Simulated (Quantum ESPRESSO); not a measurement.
# Collinear magnetic orders of FeSb with Quantum ESPRESSO, part 2 of 2

A self-consistent run ends on one state, which hangs on the start. Several orders of FeSb are started in Quantum ESPRESSO and their energies compared.

Quantum ESPRESSO 7.5; PBE; plane waves with GBRV 1.5 PBE potentials, no spin-orbit coupling.

So far, absolute magnetization (μB): step 2 (run 1 (ferro ++)) 3.95.

The database entry behind the starting cell differs from later determinations by our own check (0.1 to 0.3 % short, probably kX units), so it need not match the best structure at ambient conditions.

**4. Run 3 (antiferro +−)**

The input, pw.in:

```
&CONTROL
  calculation = 'scf'
  prefix = 'pwscf'
  outdir = './tmp'
  pseudo_dir = './pseudo'
  disk_io = 'nowf'
/
&SYSTEM
  ibrav = 0
  nat = 4
  ntyp = 3
  ecutwfc = 40
  ecutrho = 280
  nbnd = 41
  occupations = 'smearing'
  smearing = 'fd'
  degauss = 0.00999582
  nspin = 2
  starting_magnetization(1) = 0.175
  starting_magnetization(2) = -0.175
  starting_magnetization(3) = 0
/
&ELECTRONS
  conv_thr = 8d-09
  electron_maxstep = 150
  mixing_beta = 0.3
/
ATOMIC_SPECIES
Fe1    55.8450 fe_pbe_v1.5.uspp.F.UPF
Fe2    55.8450 fe_pbe_v1.5.uspp.F.UPF
Sb    121.7600 sb_pbe_v1.4.uspp.F.UPF
CELL_PARAMETERS angstrom
   4.0600000000    0.0000000000    0.0000000000
  -2.0300000000    3.5160631394    0.0000000000
   0.0000000000    0.0000000000    5.1300000000
ATOMIC_POSITIONS crystal
Fe1     0.0000000000    0.0000000000    0.0000000000
Fe2     0.0000000000    0.0000000000    0.5000000000
Sb      0.3333333333    0.6666666667    0.2500000000
Sb      0.6666666667    0.3333333333    0.7500000000
K_POINTS automatic
8 8 8 0 0 0
```

The run is started by

```sh
OMP_NUM_THREADS=1 mpirun -n 4 pw.x -nk 4 -in pw.in > pw.out
```

Log:

```text
     [... lines left out ...]
Program PWSCF v.7.5 starts
     [... lines left out ...]
     number of atoms/cell      =            4
     [... lines left out ...]
     number of electrons       =        62.00
     number of Kohn-Sham states=           41
     kinetic-energy cutoff     =      40.0000  Ry
     charge density cutoff     =     280.0000  Ry
     scf convergence threshold =      8.0E-09
     [... lines left out ...]
     12 Sym. Ops., with inversion, found
     [... lines left out ...]
     number of k points=    65  Fermi-Dirac smearing, width (Ry)=  0.0100
     [... lines left out ...]
     iteration # 23     ecut=    40.00 Ry     beta= 0.30
     [... lines left out ...]
     Magnetic moment per site  (integrated on atomic sphere of radius R)
     atom   1 (R=0.261)  charge= 14.6371  magn=  1.2809
     atom   2 (R=0.261)  charge= 14.6371  magn= -1.2810
     atom   3 (R=0.271)  charge= 12.1468  magn=  0.0000
     atom   4 (R=0.271)  charge= 12.1468  magn=  0.0000
     [... lines left out ...]
     the Fermi energy is    14.3376 ev
!    total energy              =    -870.56702383 Ry
     estimated scf accuracy    <          1.7E-09 Ry
     smearing contrib. (-TS)   =      -0.02802299 Ry
     [... lines left out ...]
     total magnetization       =    -0.00 Bohr mag/cell
     absolute magnetization    =     2.82 Bohr mag/cell
     convergence has been achieved in  23 iterations
```

The job ended after 2.6 min (4 MPI ranks of Arm Neoverse N1, shared host; peak memory 0.58 GiB).

Spin moment in the atom's sphere by atom:

| atom | spin moment in the atom's sphere (μB) |
| --- | --- |
| Fe1 | 1.28 |
| Fe2 | -1.28 |
| Sb3 | 0.00 |
| Sb4 | 0.00 |

Read from the output:

| Item | Value |
| --- | --- |
| smearing term TS | 0.3813 eV |
| magnetization | 0 μB |
| absolute magnetization | 2.818 μB |
| final state | antiferromagnetic |

**5. Run 4 (antiferro q=(0,1/2,0) +−+−)**

This order needs a doubled cell of 8 atoms.

The input, pw.in:

```
&CONTROL
  calculation = 'scf'
  prefix = 'pwscf'
  outdir = './tmp'
  pseudo_dir = './pseudo'
  disk_io = 'nowf'
/
&SYSTEM
  ibrav = 0
  nat = 8
  ntyp = 3
  ecutwfc = 40
  ecutrho = 280
  nbnd = 77
  occupations = 'smearing'
  smearing = 'fd'
  degauss = 0.00999582
  nspin = 2
  starting_magnetization(1) = 0.175
  starting_magnetization(2) = -0.175
  starting_magnetization(3) = 0
/
&ELECTRONS
  conv_thr = 1.6d-08
  electron_maxstep = 150
  mixing_beta = 0.3
/
ATOMIC_SPECIES
Fe1    55.8450 fe_pbe_v1.5.uspp.F.UPF
Fe2    55.8450 fe_pbe_v1.5.uspp.F.UPF
Sb    121.7600 sb_pbe_v1.4.uspp.F.UPF
CELL_PARAMETERS angstrom
   4.0600000000    0.0000000000    0.0000000000
  -4.0600000000    7.0321262788    0.0000000000
   0.0000000000    0.0000000000    5.1300000000
ATOMIC_POSITIONS crystal
Fe1     0.0000000000    0.0000000000    0.0000000000
Fe2     0.0000000000    0.5000000000    0.0000000000
Fe1     0.0000000000    0.0000000000    0.5000000000
Fe2     0.0000000000    0.5000000000    0.5000000000
Sb      0.3333333333    0.3333333334    0.2500000000
Sb      0.3333333333    0.8333333333    0.2500000000
Sb      0.6666666667    0.1666666666    0.7500000000
Sb      0.6666666667    0.6666666666    0.7500000000
K_POINTS automatic
8 4 8 0 0 0
```

Log:

```text
     [... lines left out ...]
Program PWSCF v.7.5 starts
     [... lines left out ...]
     number of atoms/cell      =            8
     [... lines left out ...]
     number of electrons       =       124.00
     number of Kohn-Sham states=           77
     kinetic-energy cutoff     =      40.0000  Ry
     charge density cutoff     =     280.0000  Ry
     scf convergence threshold =      1.6E-08
     [... lines left out ...]
      8 Sym. Ops., with inversion, found ( 4 have fractional translation)
     [... lines left out ...]
     number of k points=    65  Fermi-Dirac smearing, width (Ry)=  0.0100
     [... lines left out ...]
     iteration # 15     ecut=    40.00 Ry     beta= 0.30
     [... lines left out ...]
     Magnetic moment per site  (integrated on atomic sphere of radius R)
     atom   1 (R=0.261)  charge= 14.6227  magn=  1.9201
     atom   2 (R=0.261)  charge= 14.6221  magn= -1.9202
     atom   3 (R=0.261)  charge= 14.6227  magn=  1.9201
     atom   4 (R=0.261)  charge= 14.6221  magn= -1.9202
     atom   5 (R=0.271)  charge= 12.1541  magn=  0.0197
     atom   6 (R=0.271)  charge= 12.1547  magn= -0.0197
     atom   7 (R=0.271)  charge= 12.1547  magn= -0.0197
     atom   8 (R=0.271)  charge= 12.1541  magn=  0.0197
     [... lines left out ...]
     the Fermi energy is    14.3824 ev
!    total energy              =   -1741.19094591 Ry
     estimated scf accuracy    <          8.5E-09 Ry
     smearing contrib. (-TS)   =      -0.03337135 Ry
     [... lines left out ...]
     total magnetization       =    -0.00 Bohr mag/cell
     absolute magnetization    =     8.42 Bohr mag/cell
     convergence has been achieved in  15 iterations
```

Run time: 9.1 min. Hardware: 4 MPI ranks; peak memory 1.3 GiB.

Read from the output:

* smearing term TS: 0.4540 eV
* magnetization: 0 μB
* absolute magnetization: 8.417 μB
* final state: antiferromagnetic
* largest moment: 1.920 μB

**6. Run 5 (no spin polarisation)**

The input, pw.in:

```
&CONTROL
  calculation = 'scf'
  prefix = 'pwscf'
  outdir = './tmp'
  pseudo_dir = './pseudo'
  disk_io = 'nowf'
/
&SYSTEM
  ibrav = 0
  nat = 4
  ntyp = 2
  ecutwfc = 40
  ecutrho = 280
  nbnd = 41
  occupations = 'smearing'
  smearing = 'fd'
  degauss = 0.00999582
/
&ELECTRONS
  conv_thr = 8d-09
  electron_maxstep = 150
  mixing_beta = 0.3
/
ATOMIC_SPECIES
Fe     55.8450 fe_pbe_v1.5.uspp.F.UPF
Sb    121.7600 sb_pbe_v1.4.uspp.F.UPF
CELL_PARAMETERS angstrom
   4.0600000000    0.0000000000    0.0000000000
  -2.0300000000    3.5160631394    0.0000000000
   0.0000000000    0.0000000000    5.1300000000
ATOMIC_POSITIONS crystal
Fe      0.0000000000    0.0000000000    0.0000000000
Fe      0.0000000000    0.0000000000    0.5000000000
Sb      0.3333333333    0.6666666667    0.2500000000
Sb      0.6666666667    0.3333333333    0.7500000000
K_POINTS automatic
8 8 8 0 0 0
```

Log:

```text
     [... lines left out ...]
Program PWSCF v.7.5 starts
     [... lines left out ...]
     number of atoms/cell      =            4
     [... lines left out ...]
     number of electrons       =        62.00
     number of Kohn-Sham states=           41
     kinetic-energy cutoff     =      40.0000  Ry
     charge density cutoff     =     280.0000  Ry
     scf convergence threshold =      8.0E-09
     [... lines left out ...]
     24 Sym. Ops., with inversion, found (12 have fractional translation)
     [... lines left out ...]
     number of k points=    50  Fermi-Dirac smearing, width (Ry)=  0.0100
     [... lines left out ...]
     iteration # 12     ecut=    40.00 Ry     beta= 0.30
     [... lines left out ...]
     the Fermi energy is    14.1757 ev
!    total energy              =    -870.56439815 Ry
     estimated scf accuracy    <          5.7E-09 Ry
     smearing contrib. (-TS)   =      -0.02708162 Ry
     [... lines left out ...]
     convergence has been achieved in  12 iterations
```

The job ended after 34 s (4 MPI ranks; peak memory 0.44 GiB; 2.3 min of CPU time).

Read from the output:

```
smearing term TS : 0.3685 eV
final state      : non-magnetic (no spin polarisation)
```

**7. Ranking**

An order is kept where moments of 0.15 μB or more survive with the typed signs; meshes match where a doubled cell samples the same k points as the first cell.

Orders:

| start | final state | typed order kept | energy over the lowest (meV a seeded atom) | largest site moment (μB) | net moment (μB a cell of the first run) | mesh matched | CPU time (s) |
| --- | --- | --- | --- | --- | --- | --- | --- |
| ferro ++ | ferromagnetic | yes | 46.07 | 1.773 | 3.302 | yes | 339.7 |
| antiferro q=(0,1/2,1/2) +-+- | antiferromagnetic | yes | 76.21 | 1.852 | 0 | yes | 2468 |
| antiferro +- | antiferromagnetic | yes | 193.5 | 1.281 | 0 | yes | 632 |
| antiferro q=(0,1/2,0) +-+- | antiferromagnetic | yes | 0 | 1.92 | 0 | yes | 2173 |
| no spin polarisation | non-magnetic | - | 211.4 | 0 | 0 | yes | 135.4 |

**8. Results**

* lowest state found: antiferromagnetic (from antiferro q=(0,1/2,0) +-+-)
* largest site moment: 1.92 μB
* next state with moments: ferromagnetic, 46.1 meV a seeded atom higher
* state without moments: 211 meV a seeded atom higher

What this shows: The smearing terms TS of the orders run from 114 to 191 meV a seeded atom, so the differences would change at a smaller width: an order with a larger TS is lowered more by the smearing. This is the lowest of 5 collinear or spinless starts, no proof of the ground state. Energies are free energies at an electronic temperature of 1580 K, which lowers moments and differences where the moments are itinerant.

[Logs and program files are shortened in this print: banners, set-up blocks, solver, clock and traceback lines can be left out without a mark of their own.]

[Logs are printed without paths, hosts, clocks, repeated set-up lines and the standing remarks that a program may print on its own settings, such as how far it seeks lower states.]

[Hosts, paths, dates, database ids (printed as entryN), source tags and the programs' standing remarks are cut or masked in the printed files.]

[Where a cell is said to come from a database of computed structures, the database is the Materials Project.]
